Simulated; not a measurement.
# The hydrogen on a lattice site H_O in CaO (Fm-3m) at charge −1, part 2 of 2

How does the lattice of CaO (Fm-3m) respond to H_O at charge −1, and which states lie at the filling edge? The model is a cell of 54 host atoms with 1 O taken out and 1 H put in.

Plane-wave PAW DFT, r2SCAN; relaxation and single points of a defect supercell at fixed charge in a uniform background.

So far: The starting structure; Relaxing the atoms, r2SCAN.

**3. Single point on the relaxed structure**

Level of this step: plane-wave PAW DFT, r2SCAN; single point of a charged defect supercell on the structure relaxed with r2SCAN; PAW set soft_1.

The relaxed structure is kept and the sampling changed to a 2×2×2 shifted mesh. This run also reports how far each state near the gap is spread.

The sampling is now a 2×2×2 shifted mesh.

Contents of qm1.point/input.yaml:

```yaml
crystal:
  checkpoint: "../qm1.relax.run"
  host: checkpoint
total_charge: -1
basis:
  ecutwfc: 500
  xc_grid: 2
hamiltonian:
  xc: r2scan
  pseudopotentials: { kind: paw, paw: { folder: soft_1 } }
kpoints:
  mp_grid: { grid: [2, 2, 2], shift: [0.5, 0.5, 0.5] }
scf:
  occupations: { method: fermi_dirac, width: 0.01 }
  max_iter: 100
output:
  forces: true
  eigenvalues: true
  charged_corrections:
    epsilon: 3.85
    static_epsilon: 16.67
    defect_position: [0.5, 0.5, 0.5]
  eigenstates: { localisation: true }
  populations: true
  band_densities: [{ bands: [v1, v1] }, { bands: [c1, c1] }]
  write_density: true
  write_potential: true
  volumetric_format: npy
  elf: true
checkpoint:
  read: "../qm1.relax.run"
  write: "../qm1.point.run"
  compress: false
  write_wavefunctions: false
  write_every: 100000
```

Run with:

```sh
$ dft run input.yaml --threads 4 --pin off --max-ram 15073MiB --backend cpu --events-out ev --progress --plain --runs-dir out
```

Numbers of over 12 decimals in the logs are rounded to 6 here.

What it wrote:

```text
[...]
crystal.checkpoint: the structure is that of <dir>, a `relax` run, at its step 9: its result, under r2scan at a charge of -1 e; 54 atoms read, 0 with a starting moment; crystal.structure_sha256 for this input is
[...]
Crystal: 54 atoms, lattice volume = 744.345 Å³
Basis set: ecut = 500 eV, 18883 PW (Γ), exchange–correlation on 150×150×150 points (8 copies of the dense FFT grid, shifted against one another)
Bands: 268, of which v1, the nominal top of the filled ones, is band 214 counted from 1 (213 counted from 0)
Symmetry: 1 space group operations
[...]
k-points: 4 of 8 (time reversal used)
[...]
SCF iter   8: F=-64071.902750 eV  HF=-64071.902750 eV  |F-HF|=1.50e-8  |Δ(HF+E_count)|=   8.48e-9  Δρ=2.19e-6  dr2=2.81e-8  dr2_τ=1.21e-9  ethr=2.34e-11  ⟨swp⟩=7.0  Hψ=5048  notcnv=0
SCF 1 converged in 8 iterations: F = -64071.902750 eV  dr2 = 2.81e-8
[...]
SCF converged after 8 iterations
Free energy (F): -64071.902750 eV
[...]
Internal energy: -64071.899945 eV  (E = F + TS)
E sigma→0 (E₀):  -64071.901348 eV
Entropy (-TS):   -0.002804 eV (-0.052 meV/atom)
Fermi energy:    11.989722 eV
[...]
--- Forces (eV/Å), atoms counted from 1 ---
  atom   1  Ca     0.00420979    -0.01309403     0.00806393
  atom   2  O     -0.04305102    -0.02353213    -0.04517928
  [... 13 atoms left out ...]
  atom  16  O      0.00415276    -0.00046391     0.01032144
  [... 11 atoms left out ...]
  atom  28  H      0.00089526    -0.00081883    -0.00057474
  atom  29  Ca     0.06145496     0.05618029    -0.09857233
  [... 2 atoms left out ...]
  atom  32  O      0.01326929    -0.00010934     0.00169642
  atom  33  Ca     0.04504831    -0.06485111     0.04788352
  [... 1 atom left out ...]
  atom  35  Ca     0.07682214    -0.05584623    -0.05196680
  [... 8 atoms left out ...]
  atom  44  O      0.01489325    -0.00811656    -0.01236318
  atom  45  Ca    -0.09145482     0.05372263     0.06126654
  [... 1 atom left out ...]
  atom  47  Ca    -0.05691628     0.10036989    -0.05764169
  [... 3 atoms left out ...]
  atom  51  Ca    -0.04966416    -0.05577518     0.07731496
  [... 3 atoms left out ...]
  max |Σ_I F_I| component: 3.81e-2 eV/Å
--- Charged-cell corrections in eV (Makov–Payne, q = -1.000 e, ε = 3.850 of the electrons, 16.670 with the ions) ---
[...]
E_corr1          = +0.595995  (monopole, q²α_M/2εL)
  F Makov-Payne    = n/a  (the rows are of the electrons' constant alone; dft place-levels tells what screens the charge)
[...]
--- Band table (eV) ---
[...]
[... further k-points left out ...]
--- Löwdin populations: 54 sites ---
  site symbol       q [e]
     0     Ca      8.3324
     1      O      7.3695
  [... 13 atoms left out ...]
    15      O      7.3664
  [... 11 atoms left out ...]
    27      H      1.6595
    28     Ca      8.3461
  [... 2 atoms left out ...]
    31      O      7.3664
    32     Ca      8.3455
  [... 1 atom left out ...]
    34     Ca      8.3457
  [... 8 atoms left out ...]
    43      O      7.3663
    44     Ca      8.3460
  [... 1 atom left out ...]
    46     Ca      8.3462
  [... 3 atoms left out ...]
    50     Ca      8.3457
  [... 3 atoms left out ...]
  spilling = 0.022629 (of n_electrons = 428.000000)
--- Band densities, each state counted as filled ---
  window                                       electrons  max residual (eV)  cut levels
  bands: [v1, v1]                               2.000000             3.3e-9           0
  bands: [c1, c1]                               2.000000             2.6e-4           1
```

The job ended after 2 min (4 threads of Arm Neoverse V1, shared host; peak memory 4.7 GiB; 7.6 min of CPU time).

Under r2SCAN at a 2×2×2 shifted mesh the largest force component on this structure is 0.14 eV/Å, so it isn't at rest in these settings.

States next to the filling edge at the first k-point, on the run's own zero (eigenstates.tsv). The participation number counts the atoms that a state is spread over, of 54; bands count from 0.

| spin | band | energy (eV) | occupation | participation | largest share on | share |
| --- | --- | --- | --- | --- | --- | --- |
| both | 208 | 6.955 | 2.00 | 21.1 | O52 | 0.10 |
| both | 209 | 6.987 | 2.00 | 19.5 | O8 | 0.08 |
| both | 210 | 7.096 | 2.00 | 25.6 | O8 | 0.06 |
| both | 211 | 7.217 | 2.00 | 24.1 | O52 | 0.06 |
| both | 212 | 7.217 | 2.00 | 24.0 | O8 | 0.06 |
| both | 213 | 11.964 | 1.86 | 43.1 | Ca1 | 0.04 |
| both | 214 | 12.023 | 0.07 | 46.1 | Ca1 | 0.03 |
| both | 215 | 12.023 | 0.07 | 46.1 | Ca1 | 0.03 |
| both | 216 | 12.440 | 0.00 | 39.0 | H28 | 0.06 |
| both | 217 | 12.477 | 0.00 | 45.1 | Ca47 | 0.03 |
| both | 218 | 12.477 | 0.00 | 45.1 | Ca53 | 0.03 |

Under r2SCAN at the first k-point of a 2×2×2 shifted mesh, the highest filled state is spread over 43 of 54 atoms, and the lowest empty one, 0.06 eV above it, is spread over 46 of 54 atoms.

Valence electrons by atom (Löwdin), nearest atoms first, with the excess over far atoms of the same element, which can also hold differences between inequivalent host sites (the log counts sites from 0):

| atom | distance from the centre (Å) | electrons | excess |
| --- | --- | --- | --- |
| H28 | 0.00 | 1.659 | - |
| Ca45 | 2.48 | 8.346 | 0.011 |
| Ca51 | 2.48 | 8.346 | 0.011 |
| Ca29 | 2.48 | 8.346 | 0.011 |
| Ca47 | 2.48 | 8.346 | 0.011 |
| Ca33 | 2.48 | 8.345 | 0.011 |
| Ca35 | 2.49 | 8.346 | 0.011 |
| O32 | 3.36 | 7.366 | 0.000 |

Smooth density of the highest filled band in the ac plane at fractional y = 0.500, through the centre, with atoms of O and H within 0.45 Å of it.

Values in units of 1e-3 Å⁻³, 13 rows by 16 columns, each cell a mean:
```
2.4 1.5 1.3 1.7 2.5 1.9 1.5 2.1 3.0 4.0 3.1 1.5 1.0 1.4 3.0 4.0
2.0 0.9 1.1 0.8 1.4 1.7 0.8 1.1 1.6 1.5 2.2 1.2 0.6 1.3 1.2 2.4
1.9 1.0 1.1 1.0 0.8 2.0 1.7 1.4 1.1 0.6 1.7 2.1 1.2 1.3 0.6 1.2
2.3 2.2 1.2 0.9 1.1 2.4 3.5 2.8 2.0 1.5 1.7 3.0 2.5 1.3 1.0 1.4
2.1 1.4 1.4 2.1 2.7 2.3 2.3 3.6 5.5 6.2 3.8 1.8 1.6 1.7 2.6 3.2
2.8 0.9 0.9 1.2 2.8 3.2 1.5 1.1 3.6 6.7 6.2 2.0 0.5 0.8 1.9 3.9
3.5 1.8 1.7 1.1 1.6 4.7 4.5 1.9 0.8 2.8 4.6 2.9 0.9 2.1 1.4 2.8
3.8 2.8 1.1 0.6 1.2 4.7 7.6 5.5 2.3 1.1 2.6 3.6 2.0 1.0 0.7 1.8
2.3 2.4 1.8 1.9 1.9 2.5 4.5 5.1 4.0 2.8 2.3 2.4 2.3 1.7 1.7 1.9
1.5 0.8 0.8 1.5 2.7 2.0 1.0 1.0 1.6 2.7 2.6 1.2 0.7 0.8 1.6 2.5
1.6 0.7 1.4 1.1 1.3 1.9 0.9 1.0 1.9 1.0 1.8 1.2 0.8 1.6 0.8 1.6
2.8 1.8 1.0 0.6 0.8 2.2 2.4 1.6 1.2 0.6 1.4 2.0 1.0 0.9 0.9 1.5
3.1 3.2 1.9 1.4 1.5 2.3 3.6 3.6 3.1 2.4 1.9 2.3 2.1 1.7 2.1 2.3
```
Columns run along a (10.2 Å), rows up along c (10.2 Å). Atoms in or near the plane, at fractional coordinates: O at (0.17, 0.17), O at (0.17, 0.50), O at (0.17, 0.83), O at (0.50, 0.17), H at (0.50, 0.50), O at (0.50, 0.83), O at (0.83, 0.17), O at (0.83, 0.50), O at (0.83, 0.83).

Smooth density of the lowest empty band in the ac plane at fractional y = 0.500, through the centre, with atoms of O and H within 0.45 Å of it.

Ten steps, logarithmic in the rise over the least value, from '_' (0.04 × 1e-2 Å⁻³) to '@' (1.60 × 1e-2 Å⁻³), each cell a mean:
```
######++==----======--::::====++++++==------::::--++**####
##****++--..::======--::..--====++++====::........==++####
**++++++==....::--==--::::==++++========::__::----::--++**
==--::--++**++::--==--::::++##**::::------..::++**==::::==
----..__==####::--++++++--==####==__::--==--::==++==::..::
====--::::==--..++**####**==--++==..::======--::..::....--
==++==--::----++##%%%%@@%%##++--::..::--++++==--::__..::--
========--==**##%%@@@@@@@@%%##**==--::--========----------
------::--==**%%@@@@@@@@@@@@%%##++++==--::::::::--========
--......::--++##%%@@@@@@@@%%%%##**++++==::....__..--==++++
==--::--====--++##%%@@@@%%%%**++******++--::++++--====++++
++====++**##**::++##%%%%##**====**######++::++####**====++
++++====++**##--::++**##**++++**##%%%%%%##++--++**++==--==
==++++==::..----..--++++****##%%%%@@@@@@@@##++--::--....--
==++++==--........::====++**##%%@@@@@@@@@@%%##++--::::::::
--======----------------==**##%%@@@@@@@@@@%%##++==--------
==--::::::--========::..::--++##%%@@@@@@%%##**==----======
--::..____..--==++==--..::::::==##%%%%%%##++::::::::--====
--....::==--::--====--__::****==--++****++::==**++....----
--::..--++**--..::----::__++####--::======::==####--__::--
++==--::==++==__..--==----==****--..::----::::--==++======
****++==::::..__..--============::..::======::__..++******
######++--....::::--==++++++====::..::========----==**####
%%####**==------==----====++++====------======--==++**####
```
Columns run along a (10.2 Å), rows up along c (10.2 Å). Atoms in or near the plane, at fractional coordinates: O at (0.17, 0.17), O at (0.17, 0.50), O at (0.17, 0.83), O at (0.50, 0.17), H at (0.50, 0.50), O at (0.50, 0.83), O at (0.83, 0.17), O at (0.83, 0.50), O at (0.83, 0.83).

Electrostatic potential energy in the ac plane at fractional y = 0.500, through the centre, with atoms of O and H within 0.45 Å of it. With pseudopotentials it is smooth inside the atoms' cores, unlike the true potential.

Ten even steps from '_' (-28 eV) to '@' (12 eV), each cell a mean:
```
@@@@@@@@@@@@@@@@@@@@@@@@@@@@@@@@@@@@@@@@@@@@@@@@@@@@@@@@@@
@@@@@@@@@@@@@@@@@@@@@@@@@@@@@@@@@@@@@@@@@@@@@@%%@@@@@@@@@@
@@@@@@==::++%%@@@@@@@@@@##::::**@@@@@@@@@@@@++::--##@@@@@@
@@@@@@--____--@@@@@@@@@@##..____**@@@@@@@@@@++____..##@@@@
@@@@@@%%::__..##@@@@@@@@@@++..__--@@@@@@@@@@@@==____++@@@@
@@@@@@@@%%**++%%@@@@@@@@@@@@##++**@@@@@@@@@@@@@@##++%%@@@@
@@@@@@@@@@@@@@@@@@@@@@@@@@@@@@@@@@@@@@@@@@@@@@@@@@@@@@@@@@
@@@@@@@@@@@@@@@@@@@@@@@@@@@@@@@@@@@@@@@@@@@@@@@@@@@@@@@@@@
@@@@@@@@@@@@@@@@@@@@@@@@@@@@@@@@@@@@@@@@@@@@@@@@@@@@@@@@@@
@@@@@@@@@@@@@@@@@@@@@@@@@@@@@@@@@@@@@@@@@@@@@@@@@@@@@@@@@@
@@@@@@--::==%%@@@@@@@@@@@@%%##@@@@@@@@@@@@@@++::--%%@@@@@@
@@@@@@--____--@@@@@@@@@@@@**..==@@@@@@@@@@@@++____::%%@@@@
@@@@@@%%::__..##@@@@@@@@@@@@++==%%@@@@@@@@@@%%--____++@@@@
@@@@@@@@%%****%%@@@@@@@@@@@@@@@@@@@@@@@@@@@@@@@@##++%%@@@@
@@@@@@@@@@@@@@@@@@@@@@@@@@@@@@@@@@@@@@@@@@@@@@@@@@@@@@@@@@
@@@@@@@@@@@@@@@@@@@@@@@@@@@@@@@@@@@@@@@@@@@@@@@@@@@@@@@@@@
@@@@@@@@@@@@@@@@@@@@@@@@@@@@@@@@@@@@@@@@@@@@@@@@@@@@@@@@@@
@@@@@@@@@@@@@@@@@@@@@@@@@@%%@@@@@@@@@@@@@@@@@@%%@@@@@@@@@@
@@@@%%--::++%%@@@@@@@@@@##::::**@@@@@@@@@@@@==..--##@@@@@@
@@@@@@--____--@@@@@@@@@@##..____++@@@@@@@@@@++____::%%@@@@
@@@@@@##::__..##@@@@@@@@@@++..__--@@@@@@@@@@%%==____**@@@@
@@@@@@@@%%****@@@@@@@@@@@@@@%%****@@@@@@@@@@@@@@##**%%@@@@
@@@@@@@@@@@@@@@@@@@@@@@@@@@@@@@@@@@@@@@@@@@@@@@@@@@@@@@@@@
@@@@@@@@@@@@@@@@@@@@@@@@@@@@@@@@@@@@@@@@@@@@@@@@@@@@@@@@@@
```
Columns run along a (10.2 Å; values clipped at the 3rd and 97th percentile), rows up along c (10.2 Å). Atoms in or near the plane, at fractional coordinates: O at (0.17, 0.17), O at (0.17, 0.50), O at (0.17, 0.83), O at (0.50, 0.17), H at (0.50, 0.50), O at (0.50, 0.83), O at (0.83, 0.17), O at (0.83, 0.50), O at (0.83, 0.83).

From the caveats of place-levels on the r2SCAN run of this state at a 2×2×2 shifted mesh, each cut to its opening words:

- charge −1: it parts from the run at its places by a charge that spreads by about 4 Å along one vector (1.4 Å or more is wide), by its potential at epsilon 3.85, taken for [...]
- charge −1: a band-filling correction moves a carrier to the host's band edge, which changes its energy by -0.364 eV
- charge −1: its alignment with the host at atomic sites is doubtful: the cell is too small to show whether the defect's potential has decayed: take a larger one
- charge −1: the host's ions (past the first shell or, of a walk that freed a part, those that it held) aren't shown at rest: they stand up to 0.032 Å off their sites, 0.41 [...]

**4. What came out**

| Item | Value |
| --- | --- |
| charge | −1 |
| total moment | none, the run has no spin polarisation |
| energy gained in the first finished relaxation of this state as set up | 0.84 eV, from the randomly displaced start |
| largest displacement from the ideal sites | 0.09 Å |
| neighbours of H28 | Ca 2.48, Ca 2.48, Ca 2.48, Ca 2.48, Ca 2.49, Ca 2.49 Å |
| move of H28 off its site | 0.00 Å |
| highest filled state at the first k-point | spread over 43 of 54 atoms |
| lowest empty state at the first k-point | 0.06 eV above it, spread over 46 of 54 atoms |

In words: At charge −1 the cell relaxes by 0.84 eV from its start (a figure that depends in part on that start) in its first finished relaxation; after the last one (r2SCAN) atoms stand up to 0.09 Å from the ideal sites; at the first k-point the highest filled state is spread over 43 of 54 atoms and the lowest empty one lies 0.06 eV above it. place-levels (r2SCAN) holds charge −1 at 0 μB (lowest) and 2 μB (0.25 eV over the lowest), and puts (0/−1) at 4.24 eV (with band filling) above the valence top, with a gap of 4.20 eV. The energy fell by 0.845 eV from the randomly displaced start; against the sites as typed, Ca33 ends farthest off, by 0.09 Å, once the mean shift is taken out. Against a neutral run at the same places, place-levels reads the difference in charge as wide (4.01 Å where it is widest against the cell, wide from 1.44 Å); the carrier so read can be that of either run. Under r2SCAN at a 2×2×2 shifted mesh, the place-levels run that reads this state adds a band-filling term of -0.36 eV, which it does where it finds carriers beyond a band edge of the host. What this leaves open: r2SCAN makes the gap too small and tends to spread out bound carriers; force components of up to 0.14 eV/Å remain in a run at the final settings.

[Logs are printed without paths, hosts, clocks, repeated set-up lines and the standing remarks that a program may print on its own settings, such as how far it seeks lower states.]

[Hosts, paths, dates, database ids (printed as entryN), source tags and the programs' standing remarks are cut or masked in the printed files.]

[A defect's name tells the site on which it was built; relaxed atoms can leave that site.]

[For some hosts the program warned that the k-mesh of the response run may be too coarse for force constants and the static dielectric constant; such warnings are not shown here.]
